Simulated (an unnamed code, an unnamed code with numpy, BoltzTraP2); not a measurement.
# Band extrema and thermoelectric coefficients of CuRhO2, part 3 of 3

How do electrons and holes move in CuRhO2? Find the band edges, their curvature and the transport coefficients against doping.

unnamed code; DFT LDA, scalar-relativistic, plane waves, PAW.

So far. Step 2 (A first look on a coarse mesh): The cell starts stretched (-7.5 GPa), and the mesh shows a gap of 0.70 eV. Step 6 (Band mesh and path): The path shows an indirect gap of 0.84 eV (valence top between S2 and F, conduction bottom between F and Γ). The least direct gap is 1.20 eV. The relaxed cell has a = 3.044, c = 16.719 Å (conventional setting).

The database entry behind the starting cell differs from later determinations by our own check (c about 0.4 % long), so it need not match the best structure at ambient conditions.

## 9. Curvature at the band edges

Central differences along 13 directions give the curvature at each extremum. Two step lengths are used, which the caption names.

input.yaml reads:

```yaml
crystal:
  lattice:
    - [1.5217873144, 0.8786043156, 5.5728879313]
    - [-1.5217873144, 0.8786043156, 5.5728879313]
    - [0.0, -1.7572086312, 5.5728879313]
  atoms:
    - { symbol: Cu, position: [1.0, 0.0, 0.0] }
    - { symbol: Rh, position: [0.5, 0.5, 0.5] }
    - { symbol: O, position: [0.1075155578, 0.1075155578, 0.1075155578] }
    - { symbol: O, position: [0.8924844422, 0.8924844422, 0.8924844422] }
kpoints:
  mp_grid: { grid: [12, 12, 12] }
hamiltonian:
  xc: lda
scf:
  occupations: { method: gaussian, width: 0.01 }
  n_extra_bands: 10
output:
  eigenvalues: true
  eigenstates:
    kpoints:
      - [0.093829197, 0.419965114, 0.419965114]
      - [0.095766797, 0.418027514, 0.419965114]
      - [0.09494787, 0.421083788, 0.417727766]
      - [0.100924818, 0.427060735, 0.427060735]
      - [0.095990308, 0.419386046, 0.41838307]
      - [0.094408265, 0.417804002, 0.421547158]
      - [0.100216649, 0.423612386, 0.424982476]
      - [0.090181925, 0.413577662, 0.414947752]
      [... 151 more points cut here ...]
checkpoint:
  read: start.run
  write: ck
  compress: false
  write_wavefunctions: false
  write_every: 100000
```

On the command line:

```
> dft run input.yaml --threads 2 --pin off --max-ram 5120MiB --backend cpu --events-out ev --progress --plain --runs-dir out
```

Numbers of over 12 decimals in the logs are rounded to 6 here.

What it wrote:

```text
[...]
Crystal: 4 atoms, lattice volume = 44.707 Å³
Basis set: ecut = 420 eV, 865 PW (Γ), FFT grids on a1−a3, a2−a3, a3
Bands: 34, of which v1, the nominal top of the filled ones, is band 24 counted from 1 (23 counted from 0)
Symmetry: 12 space group operations
[...]
k-points: 189 of 1728
[...]
SCF iter   2: F=-13942.469192 eV  HF=-13942.469192 eV  |F-HF|=2.42e-10  |Δ(HF+E_count)|=   1.90e-8  Δρ=7.88e-7  dr2=2.88e-10  ethr=1.00e-12  ⟨swp⟩=5.1  Hψ=23468  notcnv=0
SCF 1 converged in 2 iterations: F = -13942.469192 eV  dr2 = 2.88e-10
[...]
SCF converged after 2 iterations
Free energy (F): -13942.469192 eV
[...]
Internal energy: -13942.469192 eV  (E = F + TS)
E sigma→0 (E₀):  -13942.469192 eV
Fermi energy:    13.428717 eV
[...]
--- Band table (eV; the first three rows and the last of 189) ---
  k-point 0: bands = [... 20 lower, 10.9539, 11.3719, 11.3719, 12.3170, 15.3578, 16.0576, 16.0576, 19.5201, ... 6 higher]
  k-point 1: bands = [... 20 lower, 10.9782, 11.4851, 11.5910, 12.3380, 15.4516, 15.8438, 15.9942, 19.8505, ... 6 higher]
  k-point 2: bands = [... 20 lower, 11.0667, 11.6891, 12.0380, 12.4094, 15.3196, 15.7587, 15.8361, 20.5913, ... 6 higher]
  k-point 188: bands = [... 20 lower, 11.2003, 11.8322, 11.8322, 12.8316, 15.7258, 15.7258, 16.4652, 18.0454, ... 6 higher]
```

The job ended after 2.6 s (2 threads of AMD EPYC 9R45, shared host; peak memory 0.55 GiB; 5 s of CPU time).

This step gave:

- gap: 0.7178 eV
- least direct gap at the extrema: 1.081 eV

Principal masses from central differences at 0.008 and 0.03 1/Å; none where several bands meet, where no mass tensor could be fitted or where the gap at the point is too small for a parabola. Band extrema:

```tsv
band	point	k1	k2	k3	valleys in the zone	degeneracy	E - E_VBM (eV)	direct gap there (eV)	m1 (m_e)	m2 (m_e)	m3 (m_e)	DOS mass of one valley (m_e)	conductivity mass (m_e)	non-parabolicity (1/eV)
conduction	(0.09,0.42,0.42)	0.0938	0.42	0.42	6	1	0.7178	1.081	0.366	0.571	0.969	0.587	0.544	-
valence	(0,-0.64,-0.37)	-0.0036	0.3607	-0.3667	6	1	0	2.017	1.14	1.76	5.34	2.21	1.84	-
valence	(0.35,0.51,0.51)	0.3539	-0.4944	-0.4944	6	1	-0.2204	1.939	1.01	5.48	8.91	3.66	2.33	-
```

Cartesian directions of the cell. Directional masses, by row:

```tsv
band	point	branch from the edge	offset from the edge (eV)	m along 100 (m_e)	m along 010 (m_e)	m along 001 (m_e)	m along 110 (m_e)	m along 101 (m_e)	m along 011 (m_e)	m along 111 (m_e)
conduction	(0.09,0.42,0.42)	1	0	0.479	0.722	0.489	0.426	0.596	0.671	0.545
valence	(0,-0.64,-0.37)	1	0	1.29	1.6	4.37	1.23	2.77	2.95	2.14
valence	(0.35,0.51,0.51)	1	0	4.46	6.65	1.09	3.98	2.75	2.42	3.96
```

The refined gap is 0.718 eV, 38 meV under the value on the ground-state mesh, which misses an extremum.

## 10. Boltzmann transport at constant relaxation time

Boltzmann transport with one relaxation time: doping only moves the chemical potential, and τ drops out of the Seebeck and Hall coefficients.

This step: DFT LDA, scalar-relativistic, plane waves, PAW (unnamed code with numpy post-processing).

Numbers from this step:

```
hole density-of-states mass at 300 K     : 7.32 m_e, all valleys
electron density-of-states mass at 300 K : 1.98 m_e, all valleys; rough where light
gap used                                 : 0.7178 eV
```

Rigid bands, constant relaxation time; rows that the mesh does not resolve are left out; y agrees with x. Transport, by row, the first 40 of 48 rows:

```tsv
T (K)	doping (cm^-3, + holes)	mu - E_VBM (eV)	S x (uV/K)	S z (uV/K)	sigma/tau x (1/(Ω m s))	sigma/tau z (1/(Ω m s))	kappa_e/tau x (W/(m K s))	kappa_e/tau z (W/(m K s))	S² sigma/tau x (W/(m K² s))	S² sigma/tau z (W/(m K² s))	R_H, B along z (cm³/C)	Lorenz number (1e-8 V²/K²)	conductivity mass (m_e)	minority/majority carriers	mean S with tau ~ 1/DOS (uV/K)
300	-1.00e21	0.8911	-59.9	-58.6	4.40e19	4.88e19	3.03e14	3.35e14	1.58e11	1.68e11	-0.00521	2.29	0.618	5.30e-16	-34.6
300	-3.00e20	0.7912	-118.8	-117.5	1.39e19	1.57e19	8.71e13	9.75e13	1.96e11	2.17e11	-0.0173	2.08	0.583	8.40e-14	-83.6
300	-1.00e20	0.7396	-194.8	-193.8	4.72e18	5.35e18	2.76e13	3.10e13	1.79e11	2.01e11	-0.0518	1.94	0.572	1.90e-12	-152.8
300	-3.00e19	0.6997	-291	-290.1	1.42e18	1.62e18	8.04e12	9.04e12	1.21e11	1.36e11	-0.172	1.87	0.568	2.90e-11	-245.2
300	-1.00e19	0.6688	-383.4	-382.5	4.76e17	5.41e17	2.65e12	2.99e12	7.00e10	7.92e10	-0.517	1.85	0.566	2.90e-10	-336.2
300	-3.00e18	0.6368	-486.3	-485.4	1.43e17	1.62e17	7.93e11	8.93e11	3.38e10	3.83e10	-1.72	1.84	0.566	3.30e-9	-438.7
300	-1.00e18	0.6081	-580.8	-579.9	4.76e16	5.42e16	2.64e11	2.97e11	1.61e10	1.82e10	-5.17	1.84	0.566	3.00e-8	-533
300	-1.00e17	0.5485	-779.1	-778.2	4.76e15	5.42e15	2.64e10	2.97e10	2.89e9	3.28e9	-51.7	1.84	0.566	3.00e-6	-731.2
300	1.00e17	0.22	916.6	919	1.90e15	4.92e14	8.61e9	2.43e9	1.59e9	4.15e8	52.6	1.53	1.97	3.00e-6	899.9
300	1.00e18	0.1605	718.2	720.7	1.90e16	4.92e15	8.57e10	2.39e10	9.78e9	2.55e9	5.26	1.52	1.97	3.00e-8	701.6
300	3.00e18	0.132	623.6	626.1	5.69e16	1.48e16	2.57e11	7.18e10	2.21e10	5.78e9	1.75	1.52	1.97	3.40e-9	607
300	1.00e19	0.1007	519.9	522.4	1.90e17	4.92e16	8.58e11	2.40e11	5.12e10	1.34e10	0.526	1.52	1.97	3.00e-10	503.4
300	3.00e19	0.0719	425.3	427.9	5.68e17	1.47e17	2.58e12	7.22e11	1.03e11	2.70e10	0.175	1.53	1.98	3.30e-11	409
300	1.00e20	0.0393	322	324.8	1.88e18	4.89e17	8.70e12	2.43e12	1.95e11	5.16e10	0.0525	1.55	1.98	2.80e-12	306.3
300	3.00e20	0.0064	228.7	232	5.59e18	1.45e18	2.69e13	7.55e12	2.93e11	7.83e10	0.0174	1.62	2.01	2.60e-13	214.4
300	1.00e21	-0.0414	131.4	136.4	1.80e19	4.71e18	9.79e13	2.80e13	3.10e11	8.77e10	0.00511	1.84	2.08	1.20e-14	118.9
600	-1.00e21	0.8773	-111.8	-109.3	4.29e19	4.73e19	5.40e14	5.86e14	5.36e11	5.65e11	-0.00521	2.09	0.635	5.00e-8	-71.1
600	-3.00e20	0.7627	-192.8	-190.5	1.34e19	1.50e19	1.56e14	1.71e14	4.99e11	5.45e11	-0.0174	1.93	0.606	1.50e-6	-146.3
600	-1.00e20	0.6894	-279.8	-277.6	4.54e18	5.09e18	5.10e13	5.61e13	3.55e11	3.92e11	-0.052	1.86	0.597	1.90e-5	-230.5
600	-3.00e19	0.6212	-380.5	-378.5	1.37e18	1.54e18	1.53e13	1.67e13	1.98e11	2.20e11	-0.173	1.85	0.593	2.40e-4	-330.1
600	-1.00e19	0.5627	-473	-471.9	4.58e17	5.14e17	5.63e12	5.73e12	1.03e11	1.15e11	-0.518	1.98	0.592	0.0022	-423.2
600	-3.00e18	0.501	-561.8	-570.1	1.42e17	1.58e17	3.45e12	2.27e12	4.47e10	5.14e10	-1.66	3.46	0.588	0.024	-522.7
600	-1.00e18	0.4518	-567.7	-631.2	5.76e16	6.20e16	5.30e12	2.11e12	1.86e10	2.47e10	-3.81	12	-	0.16	-592.2
600	-1.00e17	0.4096	-355.5	-608.9	3.14e16	2.92e16	8.90e12	3.39e12	3.97e9	1.08e10	-5.16	38.4	-	0.81	-606.4
600	1.00e17	0.3988	-240.7	-572.5	2.86e16	2.45e16	9.72e12	3.92e12	1.66e9	8.04e9	-4.73	47.6	-	0.81	-590.3
600	1.00e18	0.3567	302.9	-205.2	2.91e16	1.56e16	9.53e12	5.94e12	2.67e9	6.56e8	-0.378	56.4	-	0.16	-350
600	3.00e18	0.3075	599.1	401.1	5.63e16	1.89e16	5.32e12	5.00e12	2.02e10	3.04e9	1.16	19.8	1.98	0.024	237.4
600	1.00e19	0.2463	582.6	584.5	1.74e17	5.05e16	3.18e12	2.50e12	5.89e10	1.73e10	0.477	3.71	2.13	0.0022	511.2
600	3.00e19	0.1892	496.5	522.9	5.16e17	1.48e17	5.38e12	2.75e12	1.27e11	4.05e10	0.163	1.91	2.15	2.50e-4	464.9
600	1.00e20	0.1257	394	423.8	1.72e18	4.93e17	1.64e13	7.38e12	2.66e11	8.85e10	0.049	1.71	2.15	2.20e-5	367
600	3.00e20	0.0651	300.4	331.8	5.11e18	1.48e18	4.94e13	2.21e13	4.61e11	1.63e11	0.0162	1.72	2.17	2.20e-6	273.2
600	1.00e21	-0.0104	200.5	236.9	1.66e19	4.96e18	1.70e14	7.76e13	6.68e11	2.79e11	0.00474	1.83	2.21	1.60e-7	170.8
900	-1.00e21	0.8526	-152.5	-149	4.14e19	4.52e19	7.30e14	7.78e14	9.62e11	1.00e12	-0.00522	1.94	0.661	3.50e-5	-102.8
900	-3.00e20	0.7171	-242.1	-238.9	1.29e19	1.42e19	2.20e14	2.34e14	7.56e11	8.13e11	-0.0174	1.87	0.634	6.70e-4	-189.5
900	-1.00e20	0.6195	-329.1	-327.9	4.39e18	4.85e18	8.60e13	8.27e13	4.75e11	5.22e11	-0.0515	2.08	0.625	0.007	-277.4
900	-3.00e19	0.5269	-399.1	-415.4	1.45e18	1.58e18	6.79e13	4.22e13	2.30e11	2.72e11	-0.152	4.42	-	0.072	-368.9
900	-1.00e19	0.4666	-368.7	-446.3	7.36e17	7.58e17	1.00e14	4.82e13	1.00e11	1.51e11	-0.267	12.4	-	0.34	-416.7
900	-3.00e18	0.4374	-289.2	-432.7	5.66e17	5.43e17	1.24e14	5.94e13	4.74e10	1.02e11	-0.298	20.4	-	0.71	-425.1
900	-1.00e18	0.4286	-253	-421.6	5.31e17	4.94e17	1.31e14	6.37e13	3.40e10	8.78e10	-0.296	23.3	-	0.89	-423.8
900	-1.00e17	0.4246	-234.8	-415.2	5.18e17	4.74e17	1.34e14	6.57e13	2.85e10	8.17e10	-0.293	24.6	-	0.99	-422.4
```

Mean of the diagonal. Table of Seebeck coefficient by p-type doping:

```tsv
p-type doping (cm^-3)	300 K (μV/K)	600 K (μV/K)	900 K (μV/K)
1.0e17	917	-351	-292
1.0e18	719	134	-276
3.0e18	624	533	-238
1.0e19	521	583	-81.4
3.0e19	426	505	252
1.0e20	323	404	416
3.0e20	230	311	361
1.0e21	133	213	266
```

The density of states has structure finer than the step of the table below, so its rows give means over 0.1 eV, whole bins alone (the curve runs from -1.5 to 2.2 eV). Peaks (eV: height): -0.74: 8.70, -0.42: 7.63, 2.04: 5.06.

Table of density of states by energy, zero at the valence-band maximum; means over each step:

```tsv
energy (eV)	density of states (states/eV/cell)
-1.4	4.11
-1.3	3.26
-1.2	3.26
-1.1	4.21
-1.0	4.22
-0.9	4.30
-0.8	7.16
-0.7	6.40
-0.6	6.04
-0.5	6.75
-0.4	6.01
-0.3	3.45
-0.2	1.83
-0.1	1.21
0.0	0.462
0.1	0
0.2	0
0.3	0
0.4	0
0.5	0
0.6	0
0.7	0.0343
0.8	0.249
0.9	0.407
1.0	0.558
1.1	0.720
1.2	0.925
1.3	1.18
1.4	1.27
1.5	1.40
1.6	1.62
1.7	1.80
1.8	2.05
1.9	2.72
2.0	3.58
2.1	4.05
```

The hot, lightly doped rows show conduction by both carriers. Its onset is set by the gap, which a semilocal level does not get right.

Settings: bands on 18×18×18 points, 3236 star functions (5 a point), sums on 120×120×120; no shift of the gap.

The thermal density-of-states mass of electrons, 2.0 mₑ, agrees with 1.9 mₑ from the curvature and the valley count.

## 11. BoltzTraP2

BoltzTraP2 reads the same dense bands, as an independent check.

This step: DFT LDA, scalar-relativistic, plane waves, PAW; rigid bands, constant relaxation time (BoltzTraP2 26.3.1).

On the command line:

```
> btp2 -vv -n 2 interpolate -m 5 -e -0.1 -E 0.1 boltztrap.boltztrap
> btp2 -vv -n 2 integrate interpolation.bt2 200:900:200
```

What it wrote:

```text
[... loader messages cut ...]
INFO    │ successfully loaded a VASP calculation
INFO    │ Fermi energy: 0.493929
INFO    │ Number of independent second-order linear response tensors: 2
INFO    │ Nvalence (before BANDANA) = 48.0
INFO    │ BANDANA output
INFO    │ 16 0.337247 0.398994 True
INFO    │ 17 0.389306 0.412231 True
INFO    │ 18 0.397316 0.421691 True
INFO    │ 19 0.401716 0.422450 True
INFO    │ 20 0.402550 0.435513 True
INFO    │ 21 0.416406 0.454686 True
INFO    │ 22 0.417908 0.468549 True
INFO    │ 23 0.452641 0.480475 True
INFO    │ 24 0.507601 0.581179 True
INFO    │ 25 0.553971 0.590105 True
INFO    │ 26 0.580190 0.662570 True
INFO    │ Nvalence (after BANDANA chops off low and high lying bands) = 16.0
INFO    │ there are 580 irreducible k points in the input
INFO    │ 2900 irreducible k points have been requested
INFO    │ 12 unique rotations
INFO    │ 34800 total k points in the sphere
INFO    │ 3047 irreducible k points have been generated
INFO    │ the interpolation took 0.607 s
INFO    │ about to save the results to <dir>
INFO    │ saving the results took 0.121 s
INFO    │ successfully loaded a BT2 calculation
INFO    │ Fermi energy: 0.493929
INFO    │ sucessfully loaded interpolation.bt2
INFO    │ rebuilding the bands took 0.698 s
INFO    │ computing the DOS took 0.476 s
INFO    │ smoothing the DOS took 0.000443 s
INFO    │ Temperatures: [200. 400. 600. 800.]
INFO    │ Fermi level from DFT: 0.493929
INFO    │ Refined Fermi level: 0.494073
INFO    │ Intrinsic chemical potential for each T: [0.49407303 0.49407303 0.49407303 0.49407303]
INFO    │ Chemical potentials: [0.3603225  0.36063907 0.36095564 0.36127221 0.36158878 0.36190535
INFO    │  ...
INFO    │ computing the FD moments took 0.209 s
INFO    │ trace output file: interpolation.trace
INFO    │ conductivity/seebeck output file: interpolation.condtens
INFO    │ Hall coefficient output file: interpolation.halltens
INFO    │ JSON output file: interpolation.btj
```

Run time: 4.2 s. Hardware: 2 threads; peak memory 0.74 GiB.

Resolved: 1.6 or more steps of the interpolation mesh to the thermal or Fermi wavevector, and some 400 points in the thermal shell; interpolated between the rows of .condtens and .halltens to the stated doping; y agrees with x. Transport, by row, the first 40 of 48 rows:

```tsv
T (K)	doping (cm^-3, + holes)	mu - E_VBM (eV)	S x (uV/K)	S z (uV/K)	sigma/tau x (1/(Ω m s))	sigma/tau z (1/(Ω m s))	kappa_e/tau x (W/(m K s))	kappa_e/tau z (W/(m K s))	R_H xyz, B along z (cm³/C)	resolved by the mesh
200	-1.00e21	0.8934	-39.9	-39.4	4.45e19	4.88e19	2.08e14	2.32e14	-0.00517	no
200	-3.00e20	0.7961	-85.8	-83.5	1.40e19	1.59e19	6.16e13	6.98e13	-0.0174	no
200	-1.00e20	0.7499	-150.3	-149.5	4.79e18	5.46e18	1.90e13	2.18e13	-0.0516	no
200	-3.00e19	0.7186	-241.4	-240.4	1.44e18	1.66e18	5.54e12	6.27e12	-0.173	no
200	-1.00e19	0.6966	-331	-331.2	4.82e17	5.53e17	1.83e12	2.05e12	-0.519	no
200	-1.00e18	0.6554	-527	-528	4.84e16	5.53e16	1.82e11	2.02e11	-5.19	no
200	1.00e18	0.0983	677.9	677	1.98e16	5.14e15	5.96e10	1.59e10	5.35	yes
200	1.00e19	0.0584	479.7	478.9	1.98e17	5.13e16	5.99e11	1.60e11	0.535	yes
200	3.00e19	0.039	385.3	384.6	5.94e17	1.54e17	1.80e12	4.83e11	0.178	yes
200	1.00e20	0.0166	282.4	282.2	1.97e18	5.08e17	6.10e12	1.63e12	0.0533	yes
200	3.00e20	-0.0072	190.2	191.1	5.81e18	1.49e18	1.90e13	5.05e12	0.0176	yes
200	1.00e21	-0.0465	97.4	99.9	1.83e19	4.75e18	7.11e13	1.88e13	0.00521	yes
400	-1.00e21	0.8876	-78.3	-76.8	4.37e19	4.82e19	3.88e14	4.27e14	-0.0052	yes
400	-3.00e20	0.7838	-147.6	-145.4	1.38e19	1.55e19	1.11e14	1.23e14	-0.0173	no
400	-1.00e20	0.7255	-229.3	-227.3	4.66e18	5.28e18	3.55e13	3.96e13	-0.0519	yes
400	-3.00e19	0.6766	-328.1	-326.2	1.41e18	1.60e18	1.05e13	1.17e13	-0.173	yes
400	-1.00e19	0.6365	-421.2	-419.4	4.70e17	5.34e17	3.47e12	3.87e12	-0.519	yes
400	-1.00e18	0.5561	-618.9	-617.1	4.70e16	5.34e16	3.46e11	3.85e11	-5.19	yes
400	1.00e18	0.2262	746.1	752.7	1.84e16	4.84e15	1.17e11	4.17e10	5.16	yes
400	1.00e19	0.1467	548.1	556.1	1.84e17	4.84e16	1.13e12	3.63e11	0.516	yes
400	3.00e19	0.1084	453.6	461.7	5.50e17	1.45e17	3.39e12	1.09e12	0.172	yes
400	1.00e20	0.0654	350.2	358.6	1.83e18	4.83e17	1.14e13	3.69e12	0.0515	yes
400	3.00e20	0.0233	256.7	266	5.43e18	1.44e18	3.50e13	1.14e13	0.0171	yes
400	1.00e21	-0.0337	158.1	170.6	1.75e19	4.72e18	1.25e14	4.22e13	0.00499	yes
600	-1.00e21	0.8772	-111.6	-109.4	4.29e19	4.72e19	5.40e14	5.87e14	-0.00521	yes
600	-3.00e20	0.7626	-192.8	-190.2	1.34e19	1.50e19	1.56e14	1.72e14	-0.0173	yes
600	-1.00e20	0.6892	-279.9	-277.3	4.54e18	5.09e18	5.09e13	5.61e13	-0.052	yes
600	-3.00e19	0.6211	-380.6	-378.2	1.37e18	1.54e18	1.53e13	1.67e13	-0.173	yes
600	-1.00e19	0.5626	-473.1	-471.5	4.58e17	5.15e17	5.62e12	5.72e12	-0.518	yes
600	-1.00e18	0.4518	-566.9	-630.5	5.78e16	6.22e16	5.29e12	2.11e12	-3.8	yes
600	1.00e18	0.3566	301.9	-203.5	2.92e16	1.56e16	9.51e12	5.92e12	-0.27	yes
600	1.00e19	0.2463	582.2	583.8	1.74e17	5.06e16	3.19e12	2.50e12	0.477	yes
600	3.00e19	0.1892	496.3	522.7	5.16e17	1.48e17	5.39e12	2.75e12	0.163	yes
600	1.00e20	0.1257	393.9	423.6	1.72e18	4.93e17	1.65e13	7.40e12	0.049	yes
600	3.00e20	0.0651	300.3	331.6	5.11e18	1.48e18	4.95e13	2.21e13	0.0162	yes
600	1.00e21	-0.0104	200.4	236.9	1.66e19	4.96e18	1.70e14	7.77e13	0.00474	yes
800	-1.00e21	0.8619	-139.9	-136.9	4.19e19	4.59e19	6.72e14	7.21e14	-0.00522	yes
800	-3.00e20	0.7338	-227.5	-224.5	1.31e19	1.45e19	1.98e14	2.14e14	-0.0174	yes
800	-1.00e20	0.6443	-316.3	-313.7	4.42e18	4.92e18	6.84e13	7.18e13	-0.052	yes
800	-3.00e19	0.5574	-409.3	-411.9	1.36e18	1.51e18	3.13e13	2.55e13	-0.168	yes
```

Where its mesh resolves the carriers it lies within 1 µV/K of the own sums, in the mean over directions.

## 12. Transport again, with the gap or the interpolation changed

Another number of star functions tests whether the interpolation has settled.

This step: DFT LDA, scalar-relativistic, plane waves, PAW (unnamed code with numpy post-processing).

Mean of the diagonal. Table of Seebeck coefficient by n-type doping:

```tsv
n-type doping (cm^-3)	300 K (μV/K)	600 K (μV/K)	900 K (μV/K)
1.0e17	-779	-440	-295
1.0e18	-581	-589	-309
3.0e18	-486	-565	-337
1.0e19	-383	-473	-395
3.0e19	-291	-380	-405
1.0e20	-195	-279	-329
3.0e20	-118	-192	-241
1.0e21	-59.5	-111	-151
```

Mean of the diagonal. Seebeck coefficient against p-type doping:

```tsv
p-type doping (cm^-3)	300 K (μV/K)	600 K (μV/K)	900 K (μV/K)
1.0e17	918	-351	-292
1.0e18	719	134	-276
3.0e18	624	533	-238
1.0e19	521	583	-81.5
3.0e19	426	505	252
1.0e20	323	404	416
3.0e20	230	311	361
1.0e21	133	213	266
```

The hot, lightly doped rows show conduction by both carriers. Its onset is set by the gap, which a semilocal level does not get right.

Settings: bands on 18×18×18 points, 7669 star functions (12 a point), sums on 120×120×120; no shift of the gap.

For p-type 1e18 cm⁻³ at 900 K the Seebeck coefficient goes from -276 to -276 µV/K.

## 13. Summary of results

```yaml
gap: 0.718 eV, indirect
valence_band_maximum: k = (0, -0.64, -0.37)
conduction_band_minimum: k = (0.09, 0.42, 0.42)
electron_masses_m: 0.366, 0.571, 0.969
electron_valleys: 6
hole_masses_m: 1.14, 1.76, 5.34
hole_valleys: 6
seebeck_coefficient_at_300_k_n_type_1e19_cm_minus3_x_y_z: -383, -383, -382 µV/K
seebeck_coefficient_at_300_k_p_type_1e19_cm_minus3_x_y_z: 520, 520, 522 µV/K
```

What this shows: CuRhO2 has an indirect gap of 0.72 eV at this level, from k = (0, -0.64, -0.37) to k = (0.09, 0.42, 0.42), with conductivity masses of 0.54 mₑ (from the curvature) for electrons and 1.8 mₑ for holes. The conduction valley is anisotropic: its heaviest mass is 2.6 times its lightest. At 1e20 cm⁻³ and 300 K the power factor over τ is larger for electrons, by a factor of 1.3; equal relaxation times are assumed, which favours heavy bands. At low doping and high temperature, carriers excited across this gap cut the Seebeck coefficient and raise the Lorenz number. BoltzTraP2 and the finer own interpolation differ by 0 µV/K in the median over 12 shared points, 1 at most. Between 1e17 and 1e18 cm⁻³ the Seebeck coefficient of holes falls by 198 µV/K, the (k/e) ln 10 = 198 µV/K a decade of a non-degenerate gas. At 300 K and 1e18 cm⁻³ the holes give a Lorenz number of 1.52e-8 V²/K², against 1.86e-8 for one parabolic band: bands that are flat along one direction or narrow against kT pull it down (1.49e-8 in two dimensions). Semilocal functionals usually give gaps that are too small, and light masses that are too light along with them. Spin–orbit coupling is left out, which can shift and split bands of the heavier elements. Heavy hole masses rest on level differences of a few meV, which the changing plane-wave count disturbs at this cutoff; they can be off by a quarter.

[Launcher and loader lines and one remark on files are left out of these logs.]

[Logs are printed without paths, hosts, clocks, repeated set-up lines and the standing remarks that a program may print on its own settings, such as how far it seeks lower states.]

[Hosts, paths, dates, database ids (printed as entryN), source tags and the programs' standing remarks are cut or masked in the printed files.]
